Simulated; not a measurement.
# Pb_Si (+1) in a 72-atom cell of SiO2 (P3_121), part 2 of 2

How does the lattice of SiO2 (P3_121) respond to Pb_Si at charge +1, and which states lie at the filling edge? The model is a cell of 72 host atoms with 1 Si taken out and 1 Pb put in.

Plane-wave PAW DFT, r2SCAN; relaxation and single points of a defect supercell at fixed charge in a uniform background.

So far: The starting structure; Geometry, r2SCAN.

### Step 3. Levels and charges at this geometry

Level of this step: plane-wave PAW DFT, r2SCAN; single point of a charged defect supercell on the structure relaxed with r2SCAN; PAW set soft_1.

Defect states can disperse in a cell of this size, so the energy is taken again at a 2×2×2 shifted mesh, on the relaxed structure. This run also reports how far each state near the gap is spread, and the spin density at the nuclei.

The sampling is now a 2×2×2 shifted mesh.

Input file qp1_M3.point/input.yaml:

```yaml
crystal:
  checkpoint: "../qp1_M3.relax.run"
  host: checkpoint
total_charge: 1
basis:
  ecutwfc: 500
  xc_grid: 2
hamiltonian:
  xc: r2scan
  pseudopotentials: { kind: paw, paw: { folder: soft_1 } }
kpoints:
  mp_grid: { grid: [2, 2, 2], shift: [0.5, 0.5, 0.5] }
magnetization:
  spin_polarized: true
  initial_magnetization: 3
  spin_locking: { lock_magnetization: hard }
scf:
  occupations: { method: fermi_dirac, width: 0.01 }
  max_iter: 60
output:
  forces: true
  eigenvalues: true
  charged_corrections:
    epsilon: [2.49, 2.49, 2.52]
    static_epsilon: [4.64, 4.64, 4.86]
    defect_position: [0.265514, 0.265514, 0.5]
  eigenstates: { localisation: true }
  populations: true
  efg: {}
checkpoint:
  read: "../qp1_M3.relax.run"
  write: "../qp1_M3.point.run"
  compress: false
  write_wavefunctions: false
  write_every: 100000
```

The run is started by

```console
$ dft run input.yaml --threads 4 --pin off --max-ram 15073MiB --backend cpu --events-out ev --progress --plain --runs-dir out
```

Numbers of over 12 decimals in the logs are rounded to 6 here.

What it wrote:

```text
[...]
crystal.checkpoint: the structure is that of <dir>, a `relax` run, at its step 22: its result, under r2scan at a charge of 1 e; 72 atoms read, 0 with a starting moment; crystal.structure_sha256 for this input is
Pb: output.efg is read without spin–orbit coupling, which moves field gradients at and beside such atoms by some per cent and up to a factor of two; PAW files take it under magnetization.noncollinear and magnetization.spin_orbit
[...]
Crystal: 72 atoms, lattice volume = 908.797 Å³
Basis set: ecut = 500 eV, 23025 PW (Γ), exchange–correlation on 144×144×160 points (8 copies of the dense FFT grid, shifted against one another)
Bands: 270, of which v1, the nominal top of the filled ones, is band 197 counted from 1 (196 counted from 0)
Symmetry: 1 space group operations
[...]
k-points: 4 of 8 (time reversal used)
[...]
Stability of the state it starts from, as read at its close in the collinear treatment: not read, because the mixer in use, unlike msr1, does not test its closes by its own steps (another_mixer); its run was given moments
Starting moments: Σ|m| = 3 μB on 72 of 72 sites; this step starts from the density that it was given
[...]
SCF iter   9: F=-53998.083759 eV  HF=-53998.083759 eV  |F-HF|=1.37e-9  |Δ(HF+E_count)|=   8.31e-8  Δρ=1.53e-6 (↑1.05e-6 ↓1.53e-6)  dr2=4.44e-8  dr2_τ=6.18e-10  dr2_m=1.91e-9  M=3.000 μB ∫|m|=3.383 μB  ethr=2.54e-11  ⟨swp⟩=7.2  Hψ=8369  notcnv=0
SCF 1 converged in 9 iterations: F = -53998.083759 eV  dr2 = 4.44e-8
[...]
this state was not tested for a lower state beside it, because the mixer in use, unlike msr1, does not test its closes by its own steps (another_mixer; see scf.mixing.algorithm and scf.lower_state_search)
SCF converged after 9 iterations
Magnetization: 3.0000 μB (198.0000 up, 195.0000 down)
Absolute magnetization: 3.3151 μB (∫|ρ↑−ρ↓|, with the PAW one-centre terms)
[...]
Per-site moments (μB) at R_I (Å): [(-2.6088811772562434e-5, 0.665783), (-0.000128207, 0.660444), (-9.483770768389875e-5, 0.661054), [... 69 left out ...]
Free energy (F): -53998.083759 eV
[...]
Internal energy: -53998.083758 eV  (E = F + TS)
E sigma→0 (E₀):  -53998.083759 eV
Entropy (-TS):   -0.000000 eV (-0.000 meV/atom)
Fermi energy:    3.356814 (↑ 6.380886, ↓ 2.714533) eV
[...]
--- Forces (eV/Å), atoms counted from 1 ---
  atom   1  Si    -0.00788494     0.00090690    -0.01410842
  atom   2  Si    -0.02115921    -0.00102465    -0.01674351
  [... 1 atom left out ...]
  atom   4  O      0.00178202    -0.00551750     0.00191894
  [... 4 atoms left out ...]
  atom   9  O      0.01327786    -0.00996494     0.00783146
  atom  10  Pb     0.00152871    -0.00018649     0.02591197
  [... 1 atom left out ...]
  atom  12  Si    -0.00646289     0.00096502     0.00080579
  [... 1 atom left out ...]
  atom  14  O     -0.00203672    -0.00664275     0.00282675
  [... 1 atom left out ...]
  atom  16  O     -0.00274873     0.00750380    -0.00998276
  [... 15 atoms left out ...]
  atom  32  O     -0.00354204    -0.00199880    -0.00094208
  [... 5 atoms left out ...]
  atom  38  Si    -0.00592199     0.01393646    -0.00038188
  [... 6 atoms left out ...]
  atom  45  O      0.00733636    -0.00287622    -0.00615823
  [... 27 atoms left out ...]
  max |Σ_I F_I| component: 1.38e-3 eV/Å
--- PAW observables at the nuclei: V_zz in 10²¹ V/m², potentials from the cell's mean, atoms counted from 1 ---
  [... 2 lines on atoms farther from the defect left out ...]
  atom   2  Si V_zz =    +1.441221   η = 0.7028   by run symmetry: allowed
            electrostatic potential = -1354.941647 V   contact ρ = 12845.874831 e/Å³   contact ρ_s (e/Å³): all electrons -0.064682, valence -0.062216
  [... 2 lines on atoms farther from the defect left out ...]
  atom   4  O  V_zz =    +8.902936   η = 0.9951   by run symmetry: allowed
[...]
atom   9  O  V_zz =   +16.258033   η = 0.4555   by run symmetry: allowed
[...]
atom  10  Pb V_zz =   +38.615130   η = 0.6269   by run symmetry: allowed
[...]
atom  12  Si V_zz =    -1.417817   η = 0.8525   by run symmetry: allowed
[...]
atom  14  O  V_zz =   +17.175533   η = 0.2834   by run symmetry: allowed
[...]
atom  16  O  V_zz =    +8.794521   η = 0.8469   by run symmetry: allowed
[...]
atom  32  O  V_zz =    +8.577495   η = 0.3376   by run symmetry: allowed
[...]
atom  38  Si V_zz =    +2.863206   η = 0.7505   by run symmetry: allowed
[...]
atom  45  O  V_zz =    +8.622699   η = 0.3771   by run symmetry: allowed
[...]
F Makov-Payne    = n/a  (the rows are of the electrons' constant alone; dft place-levels tells what screens the charge)
[...]
--- Band table (eV; the first three rows and the last of 8) ---
[...]
[... further k-points left out ...]
--- Löwdin populations: 72 sites ---
  site symbol       q [e]    m [muB]
     0     Si      2.1929    -0.0004
     1     Si      2.2386    -0.0060
  [... 1 atom left out ...]
     3      O      6.7227     0.2812
  [... 4 atoms left out ...]
     8      O      6.4573     0.8124
     9     Pb     12.6171     0.3039
  [... 1 atom left out ...]
    11     Si      2.2350    -0.0007
  [... 1 atom left out ...]
    13      O      6.4257     0.9006
  [... 1 atom left out ...]
    15      O      6.7526     0.1938
  [... 15 atoms left out ...]
    31      O      6.7900     0.0035
  [... 5 atoms left out ...]
    37     Si      2.2123    -0.0299
  [... 6 atoms left out ...]
    44      O      6.7899     0.0032
  [... 27 atoms left out ...]
  spilling = 0.013057 (of n_electrons = 393.000000)
```

Wall time 5.5 min (4 threads of Arm Neoverse V1, shared host); peak memory 6.3 GiB; 21 min of CPU time.

Under r2SCAN at a 2×2×2 shifted mesh the largest force component on this structure is 0.03 eV/Å.

States next to the filling edge at the first k-point, on the run's own zero (eigenstates.tsv). The participation number counts the atoms that a state is spread over, of 72; bands count from 0.

```tsv
spin	band	energy (eV)	occupation	participation	largest share on	share
down	189	2.212	1.00	30.0	O68	0.07
down	190	2.235	1.00	27.1	O36	0.08
down	191	2.275	1.00	31.5	O25	0.06
down	192	2.303	1.00	26.1	O63	0.07
down	193	2.492	1.00	10.8	O4	0.22
down	194	2.575	1.00	5.6	O16	0.32
down	195	2.854	0.00	2.3	O9	0.64
down	196	3.045	0.00	2.1	O14	0.68
down	197	4.979	0.00	5.4	Pb10	0.30
down	198	9.392	0.00	6.3	Pb10	0.35
down	199	9.766	0.00	66.1	O34	0.02
up	192	2.216	1.00	21.2	O63	0.10
up	193	2.254	1.00	29.3	O25	0.07
up	194	2.267	1.00	32.4	O70	0.06
up	195	2.386	1.00	22.5	O4	0.13
up	196	2.443	1.00	7.0	O16	0.32
up	197	3.862	1.00	5.4	Pb10	0.31
up	198	8.953	0.00	5.1	Pb10	0.40
up	199	9.710	0.00	62.2	Pb10	0.04
up	200	9.984	0.00	12.1	Pb10	0.23
up	201	10.472	0.00	47.0	Pb10	0.06
up	202	10.595	0.00	24.1	Pb10	0.15
```

Under r2SCAN at the first k-point of a 2×2×2 shifted mesh, the highest filled state is spin up, spread over 5 of 72 atoms, and the lowest empty one, 1.01 eV below it, is spin down, spread over 2 of 72 atoms.

Valence electrons by atom (Löwdin), nearest atoms first, with the excess over far atoms of the same element, which can also hold differences between inequivalent host sites (the log counts sites from 0):

```tsv
atom	distance from the centre (Å)	electrons	excess
Pb10	0.17	12.617	-
O16	1.98	6.753	-0.031
O4	2.07	6.723	-0.061
O9	2.26	6.457	-0.326
O14	2.46	6.426	-0.358
Si12	3.13	2.235	0.041
Si2	3.18	2.239	0.045
O32	3.29	6.790	0.007
```

The largest moments in the atoms' spheres: O14 0.70, O9 0.62, O4 0.23, O16 0.16, O42 0.11, O35 0.11 μB.

Isotropic hyperfine couplings from the contact spin densities (Fermi contact term with core polarisation, no dipolar part), the largest:

```tsv
atom	isotope	distance from the centre (Å)	contact spin density (e/Å³)	A (MHz)
Pb10	207Pb	0.17	237	11106.7
O14	17O	2.46	1.56	-46.6
O9	17O	2.26	1.39	-41.6
O16	17O	1.98	0.835	-25.0
O4	17O	2.07	0.790	-23.6
Si30	29Si	3.51	-0.311	13.6
Si38	29Si	3.43	-0.267	11.7
O42	17O	4.20	0.176	-5.3
O35	17O	4.32	0.162	-4.9
O44	17O	4.40	0.0987	-3.0
```

### Step 4. What came out

```
charge                                                                 : +1
total moment                                                           : 3.00 μB, locked in the input
energy over the lowest state of this charge, uncorrected               : 2.44 eV
energy gained in the first finished relaxation of this state as set up : 22.66 eV, from the randomly displaced start
largest displacement from the ideal sites                              : 0.89 Å
neighbours of Pb10                                                     : O 2.09, O 2.11, O 2.27, O 2.31, Si 3.16, O 3.24, Si 3.28 Å
move of Pb10 off its site                                              : 0.17 Å
highest filled state at the first k-point                              : spin up, spread over 5 of 72 atoms
lowest empty state at the first k-point                                : 1.01 eV below it, spin down, spread over 2 of 72 atoms
largest moment in an atom's sphere                                     : 0.70 μB on O14
largest contact hyperfine coupling                                     : 11107 MHz (207Pb, Pb10)
```

**Reading.** At charge +1 the cell relaxes by 22.66 eV from its start (a figure that depends in part on that start) in its first finished relaxation; after the last one (r2SCAN) atoms stand up to 0.89 Å from the ideal sites; at the first k-point the highest filled state is spread over 5 of 72 atoms and the lowest empty one lies 1.01 eV below it. Another run of this charge, with another spin or start, lies 2.44 eV lower under r2SCAN at a 2×2×2 shifted mesh, so this is not the ground state. The energy fell by 22.659 eV from the randomly displaced start; against the sites as typed, O14 ends farthest off, by 0.89 Å, once the mean shift is taken out. Atoms in the farther half of the cell moved by 0.12 Å (median): the host may distort by itself, the coarse k-points may move its atoms, or the cell is too small for the defect's strain, so these moves and energies may not be those of an isolated defect. Keep in mind: r2SCAN makes the gap too small and tends to spread out bound carriers; spin–orbit coupling, which can matter with heavy atoms, is left out.

[Logs are printed without paths, hosts, clocks, repeated set-up lines and the standing remarks that a program may print on its own settings, such as how far it seeks lower states.]

[Hosts, paths, dates, database ids (printed as entryN), source tags and the programs' standing remarks are cut or masked in the printed files.]

[A defect's name tells the site on which it was built; relaxed atoms can leave that site.]

[For some hosts the program warned that the k-mesh of the response run may be too coarse for force constants and the static dielectric constant; such warnings are not shown here.]
